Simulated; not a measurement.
# SiC (Moissanite): accuracy against cost in an optics calculation

Numerical settings are varied one series at a time, to find where the response of SiC (Moissanite) stops changing and what that costs.

Method: DFT, PBE, plane-wave PAW, default files, scalar-relativistic, independent-particle optical response without local fields.

**1. The starting structure**

The structure is hexagonal, space group P6_3mc (No. 186). The conventional cell has a = 3.076 Å, b = 3.076 Å, c = 5.048 Å, α = 90.00°, β = 90.00°, γ = 120.00°. Nearest to Si lie 4 C at 1.87 to 1.94 Å. Nearest to C lie 4 Si at 1.87 to 1.94 Å. Farther neighbours are not listed.

**2. Ground state and bands**

The self-consistent density comes first; it also tells whether there is a gap, which decides the occupations and the need for a Drude term.

The input, input.yaml:

```yaml
crystal:
  lattice:
    - [3.076, 0.0, 0.0]
    - [-1.538, 2.663894142, 0.0]
    - [0.0, 0.0, 5.048]
  atoms:
    - { symbol: Si, position: [0.6666666667, 0.3333333333, 0.5] }
    - { symbol: Si, position: [0.3333333333, 0.6666666667, 0.0] }
    - { symbol: C, position: [0.6666666667, 0.3333333333, 0.885] }
    - { symbol: C, position: [0.3333333333, 0.6666666667, 0.385] }
kpoints:
  mp_grid: { grid: [8, 8, 5] }
  band_path:
    path:
      - [[0.0, 0.0, 0.0], [0.5, 0.0, 0.0], [0.33333333, 0.33333333, 0.0], [0.0, 0.0, 0.0], [0.0, 0.0, 0.5], [0.5, 0.0, 0.5], [0.33333333, 0.33333333, 0.5], [0.0, 0.0, 0.5]]
      - [[0.5, 0.0, 0.5], [0.5, 0.0, 0.0]]
      - [[0.33333333, 0.33333333, 0.0], [0.33333333, 0.33333333, 0.5]]
    npoints: 5
scf:
  occupations: { method: fermi_dirac, width: 0.05 }
  n_extra_bands: 8
hamiltonian:
  xc: pbe
  pseudopotentials: { kind: paw }
output:
  forces: true
  stress: true
  populations: true
  write_bands: true
```

The run is started by

```console
$ dft run input.yaml --threads 4 --pin off --max-ram 8192MiB --backend cpu --events-out ev --progress --plain --runs-dir out
```

The log of the run:

```text
[...]
Crystal: 4 atoms, lattice volume = 41.364 Å³
Basis set: ecut = 420 eV, 785 PW (Γ), exchange–correlation on 48×48×72 points (8 copies of the dense FFT grid, shifted against one another)
Bands: 16, of which v1, the nominal top of the filled ones, is band 8 counted from 1 (7 counted from 0)
[...]
Space group: P63mc (ITA 186), of the structure as read, at distance tolerance 3.5e-5 Å
k-points: 30 of 320 (time reversal used)
[...]
preconditioner: auto → none  [insulator: Δε(μ)=2.555 eV  Ē_g=14.030 eV  σ=0.050 eV  W_gap=1.00  n_scr=2 (ndim 8)  ℏωp=23.1 eV  f_vac=0.000  D(μ)=0.00/eV (n_scr^D=0)  ε∞_Penn≈3.7]
[...]
SCF 1 converged in 6 iterations: F = -1774.264894 eV  dr2 = 1.26e-10
[...]
SCF converged after 6 iterations
Free energy (F): -1774.264894 eV
[...]
Fermi energy:    11.023662 eV
[...]
```

Wall time 0.84 s (4 threads of Arm Neoverse V2, shared host); peak memory 0.32 GiB; 2.9 s of CPU time.

There is a gap, 2.32 eV on the path, so no carriers' term is needed. The cell is left with a pressure of 3.7 GPa and forces up to 0.75 eV/Å, as it stands unrelaxed at this level.

**3. Spectrum**

The spectrum is a sum over vertical transitions between filled and empty bands at the fixed density, so many empty bands are needed.

input.yaml, the sections that differ from step 2:

```yaml
kpoints:
  mp_grid: { grid: [8, 8, 5] }
scf:
  occupations: { method: fixed }
output:
  optics:
    e_range: [0, 15]
    de: 0.05
    sigma: 0.15
    nscf_kmesh: { grid: [12, 12, 7] }
    bands: { spectra_wanted_up_to: 15 }
# crystal, hamiltonian: as in step 2
```

The log of the run:

```text
[...]
Crystal: 4 atoms, lattice volume = 41.364 Å³
Basis set: ecut = 420 eV, 785 PW (Γ)
Bands: 12, of which v1, the nominal top of the filled ones, is band 8 counted from 1 (7 counted from 0)
[...]
k-points: 30 of 320 (time reversal used)
[...]
SCF 1 converged in 7 iterations: F = -1774.264962 eV  dr2 = 3.60e-12
[...]
SCF converged after 7 iterations
Free energy (F): -1774.264962 eV
[...]
Fermi energy:    9.784197 eV
[...]
(head of the table of spectra)
# eps_inf(xx yy zz) = 7.108089 7.108089 7.667910
# eps_inf_bands = all
# eps_inf_summed_bands(xx yy zz) = 7.068110 7.068110 7.626523
# eps_inf_completed(xx yy zz) = 7.108089 7.108089 7.667910
# k_sum = mesh_cells
# eps2_relative_error = 0.0004
# eps_inf_relative_error = 0.0039
# f_sum_n_eff(xx yy zz) = 13.174764 13.174764 13.051081 of n_electrons = 16.000000
# f_sum_n_eff_momentum_only(xx yy zz) = 15.520525 15.520525 15.504201
# n_bands = 26
# n_bands_set_by = photon_energy
# valid_up_to_ev = 20.044872
# evaluated_top_ev = 40.100000
# all_electron_strengths = true
# band_completion = completed
# lanczos_steps = 6
# wanted_up_to_ev = 15.000000
# change_inside_cells = 0.0002 (estimated)
```

The job ended after 12 s (4 threads; peak memory 0.6 GiB).

The Im ε has structure finer than the step of the table below, so its rows give means over 0.5 eV, whole bins alone (the curve runs from 0 to 15 eV). Peaks (eV: height): E ∥ x or y 6.50: 21.6; E ∥ z 6.50: 21.3, 7.40: 18.6.

Table of Im ε by photon energy; means over each step:

```
photon energy (eV)  E ∥ x or y   E ∥ z
               4.0      1.1e-4  4.0e-5
               4.5      0.0794   0.457
               5.0        1.52    7.33
               5.5        4.51    11.1
               6.0        14.3    16.2
               6.5        21.2    19.9
               7.0        17.9    14.7
               7.5        12.4    16.9
               8.0        12.9    11.9
               8.5        11.8    9.59
               9.0        10.0    8.89
               9.5        7.91    6.20
              10.0        6.05    5.05
              10.5        4.73    4.34
              11.0        3.85    3.67
              11.5        3.38    3.16
              12.0        2.90    2.72
              12.5        2.42    2.34
              13.0        2.05    1.94
              13.5        1.72    1.62
              14.0        1.43    1.32
              14.5        1.23    1.10
```

**4. K-mesh of the sum at mesh points**

A plain sum over mesh points converges slowly, because sharp features of the joint density of states are sampled at few places.

input.yaml, as its differences from that of step 3:

```diff
@@ -22,3 +22,4 @@
     sigma: 0.15
-    nscf_kmesh: { grid: [12, 12, 7] }
+    nscf_kmesh: { grid: [5, 5, 3] }
+    kdotp_interpolation: "off"
     bands: { spectra_wanted_up_to: 15 }
```

The other runs of the series differ from it in this setting alone.

```
k-mesh of the sum at mesh points  electronic dielectric constant ε∞, mean over x, y and z (by symmetry where fewer were run)  against the last (%)  curve against the last (%)   time  memory (GiB)
                           5×5×3                                                                                       7.967                 +9.23                        41.7  1.4 s          0.29
                           7×7×4                                                                                       7.398                 +1.42                        34.7  1.7 s          0.29
                           9×9×5                                                                                        7.33                 +0.49                        22.7    2 s          0.31
                         12×12×7                                                                                       7.297                 +0.04                        15.5  3.1 s          0.35
                         16×16×9                                                                                       7.295                 +0.00                        14.3  5.4 s          0.43
                        22×22×12                                                                                       7.294                 +0.00                         0.0   11 s          0.66
```

The curve's departure is the area between Im ε of a run and of the last, over the area under the last, as far as both reach. Times are for 4 threads of Arm Neoverse V2, shared host.

The Im ε, E ∥ x or y has structure finer than the step of the table below, so its rows give means over 0.5 eV, whole bins alone (the curve runs from 0 to 15 eV). Peaks (eV: height): 5×5×3 6.45: 33.4, 6.85: 36.6, 7.50: 14.4, 8.10: 15.2, 8.80: 11.1, 9.80: 7.11, 11.85: 9.03; 12×12×7 6.25: 23.3, 7.30: 20.4; 22×22×12 6.60: 24.8.

The runs together, line E ∥ x or y. Im ε, E ∥ x or y against photon energy; means over each step:

```
photon energy (eV)  5×5×3  12×12×7  22×22×12
               4.0      0   3.1e-4    1.1e-4
               4.5  0.411   0.0978    0.0798
               5.0   3.69     1.41      1.49
               5.5   5.76     4.44      4.50
               6.0   22.4     16.8      14.3
               6.5   30.6     17.5      22.1
               7.0   20.6     17.2      16.4
               7.5   9.95     15.6      13.4
               8.0   12.1     12.3      12.9
               8.5   8.06     11.2      11.2
               9.0   7.12     11.0      10.6
               9.5   3.59     6.65      7.46
              10.0   4.23     5.68      6.25
              10.5   4.79     5.03      4.61
              11.0   3.54     4.68      4.00
              11.5   3.79     3.31      3.24
              12.0   6.17     2.83      2.99
              12.5   4.04     1.91      2.39
              13.0   2.18     2.10      2.03
              13.5   2.31     1.82      1.76
              14.0   1.33     1.60      1.40
              14.5  0.871     1.12      1.20
```

From 9×9×5 on, the result stays within 1 % of the last run, at 18 % of its time. The curve still moves by 14 % between the last two runs.

**5. K-mesh with k·p interpolation**

Interpolation inside the mesh's cells should converge on much coarser meshes.

input.yaml, as its differences from that of step 4:

```diff
@@ -22,4 +22,3 @@
     sigma: 0.15
-    nscf_kmesh: { grid: [5, 5, 3] }
-    kdotp_interpolation: "off"
+    nscf_kmesh: { grid: [6, 6, 3] }
     bands: { spectra_wanted_up_to: 15 }
```

The other runs of the series differ from it in this setting alone.

```
k-mesh with k·p interpolation  electronic dielectric constant ε∞, mean over x, y and z (by symmetry where fewer were run)  against the last (%)  main peak (eV)  curve against the last (%)   time  memory (GiB)
                        6×6×3                                                                                       7.293                 -0.02            6.48                         0.1  4.4 s          0.42
                        6×6×4                                                                                       7.293                 -0.02            6.48                         0.1  5.8 s          0.44
                        9×9×5                                                                                       7.294                 -0.01            6.48                         0.0   12 s          0.53
                      12×12×7                                                                                       7.295                 +0.00            6.48                         0.0   12 s           0.6
                      18×18×9                                                                                       7.294                 +0.00            6.49                         0.0   19 s          0.86
```

Times are for 4 threads of Arm Neoverse V2, shared host.

The runs together, line E ∥ x or y. The Im ε, E ∥ x or y by photon energy; read off at these points:

```
photon energy (eV)   6×6×3  9×9×5 = 18×18×9
               4.0       0                0
               4.5  0.0207           0.0201
               5.0    1.48             1.47
               5.5    4.26             4.25
               6.0    14.7             14.7
               6.5    21.6             21.6
               7.0    18.7             18.7
               7.5    12.2             12.2
               8.0    13.0             13.1
               8.5    11.7             11.7
               9.0    10.0             9.99
               9.5    7.83             7.82
              10.0    6.01             6.01
              10.5    4.72             4.71
              11.0    3.84             3.83
              11.5    3.39             3.39
              12.0    2.90             2.90
              12.5    2.41             2.41
              13.0    2.04             2.04
              13.5    1.72             1.72
              14.0    1.42             1.42
              14.5    1.22             1.22
              15.0    1.07             1.07
```

Even the cheapest run, 6×6×3, lies within 1 % of the last. The whole curve is within 5 % from 6×6×3 on.

**6. Number of bands**

Each empty band adds transitions at higher energy and a little to the static response.

input.yaml, as its differences from that of step 5:

```diff
@@ -22,3 +22,3 @@
     sigma: 0.15
-    nscf_kmesh: { grid: [6, 6, 3] }
-    bands: { spectra_wanted_up_to: 15 }
+    nscf_kmesh: { grid: [12, 12, 7] }
+    bands: { spectra_wanted_up_to: 6 }
```

The other runs of the series differ from it in this setting alone.

```
number of bands  ε∞ from the summed bands alone  against the last (%)   time  memory (GiB)
       16 bands                           7.084                 -2.79  8.1 s          0.49
       20 bands                            7.22                 -0.92  9.3 s          0.55
       26 bands                           7.254                 -0.45   12 s           0.6
       36 bands                           7.275                 -0.17   18 s          0.67
       55 bands                           7.287                 +0.00   37 s          0.81
```

Times are for 4 threads of Arm Neoverse V2, shared host.

The runs together, line E ∥ x or y. Table of Im ε, E ∥ x or y, 16 bands = 26 bands = 55 bands by photon energy; read off at these points:

```
photon energy (eV)  Im ε, E ∥ x or y, 16 bands = 26 bands = 55 bands
              4.25                                            8.2e-4
              4.50                                            0.0200
              4.75                                             0.424
              5.00                                              1.47
              5.25                                              2.75
              5.50                                              4.25
              5.75                                              7.54
              6.00                                              14.7
              6.25                                              20.2
              6.50                                              21.6
              6.75                                              20.5
```

From 20 bands on, the result stays within 1 % of the last run, at 25 % of its time. With the program's estimate for the higher bands added, the runs give 7.294 to 7.296, so the estimate removes most of this error.

**7. Basis size**

The basis has to describe filled and empty states alike.

input.yaml, as its differences from that of step 6:

```diff
@@ -17,2 +17,4 @@
   pseudopotentials: { kind: paw }
+basis:
+  ecutwfc: 230.0
 output:
@@ -23,2 +25,2 @@
     nscf_kmesh: { grid: [12, 12, 7] }
-    bands: { spectra_wanted_up_to: 6 }
+    bands: { spectra_wanted_up_to: 15 }
```

The other runs of the series differ from it in this setting alone.

```
basis size  electronic dielectric constant ε∞, mean over x, y and z (by symmetry where fewer were run)  against the last (%)  main peak (eV)  curve against the last (%)   time  memory (GiB)
    230 eV                                                                                        7.45                 +2.13            6.45                         3.8  9.9 s          0.56
    290 eV                                                                                       7.315                 +0.28            6.47                         0.5   11 s          0.57
    360 eV                                                                                       7.298                 +0.05            6.48                         0.1   11 s          0.59
    420 eV                                                                                       7.295                 +0.01            6.48                         0.0   12 s           0.6
    520 eV                                                                                       7.294                 +0.00            6.48                         0.0   14 s          0.63
    670 eV                                                                                       7.294                 +0.00            6.48                         0.0   16 s          0.67
```

Times are for 4 threads of Arm Neoverse V2, shared host.

From 290 eV on, the result stays within 1 % of the last run, at 64 % of its time. The whole curve is within 5 % from 230 eV on.

**8. K-mesh of the static perturbation run**

This series holds local fields and the functional's kernel, unlike the sums above. Perturbation theory needs no empty bands, but the field response converges with the mesh more slowly than the energy.

input.yaml, the sections that differ from step 7:

```yaml
kpoints:
  mp_grid: { grid: [5, 5, 3] }
dielectric:
  field_mesh: kpoints
# crystal, scf, hamiltonian: as in step 7
# basis: removed
# output: removed
```

The other runs of the series differ from it in this setting alone.

```
k-mesh of the static perturbation run  electronic dielectric constant ε∞, mean over x, y and z (by symmetry where fewer were run)  against the last (%)   time  memory (GiB)
                                5×5×3                                                                                       6.744                 -4.36  1.4 s          0.32
                                6×6×3                                                                                       6.844                 -2.95  1.8 s          0.34
                                8×8×5                                                                                       7.019                 -0.46  4.5 s          0.43
                              11×11×6                                                                                       7.051                 +0.00  9.5 s          0.61
```

Times are for 4 threads of Arm Neoverse V2, shared host.

From 8×8×5 on, the result stays within 1 % of the last run, at 47 % of its time.

**9. Outcome**

```yaml
k_mesh_of_the_sum_at_mesh_points: 9×9×5 (7.330, 2 s)
k_mesh_with_k_p_interpolation: 6×6×3 (7.293, 4.4 s)
number_of_bands: 20 bands (7.220, 9.3 s)
basis_size: 290 eV (7.315, 11 s)
k_mesh_of_the_static_perturbation_run: 8×8×5 (7.019, 4.5 s)
```

What this shows: Settings that hold the static response within 1 %: k-mesh of the sum at mesh points: 9×9×5; k-mesh of the static perturbation run: 8×8×5; number of bands (summed bands alone): 20 bands; basis size: 290 eV; k-mesh with k·p interpolation: 6×6×3. The static response is most sensitive to the k-mesh of the sum at mesh points, where the cheapest run is off by 9.2 %. For the whole curve within 5 %: k-mesh with k·p interpolation: 6×6×3; basis size: 230 eV. Converging each setting alone doesn't prove that they hold together. Convergence concerns the numerics only. In the base spectrum excitons and phonon-assisted transitions are missing, and so are local fields; PBE gaps are as a rule too small, which pulls the onset down and ε∞ up. In the base run ε includes the program's bounded estimate of what the bands above those summed add.

[Logs are printed without paths, hosts, clocks, repeated set-up lines and the standing remarks that a program may print on its own settings, such as how far it seeks lower states.]

[Hosts, paths, dates, database ids (printed as entryN), source tags and the programs' standing remarks are cut or masked in the printed files.]
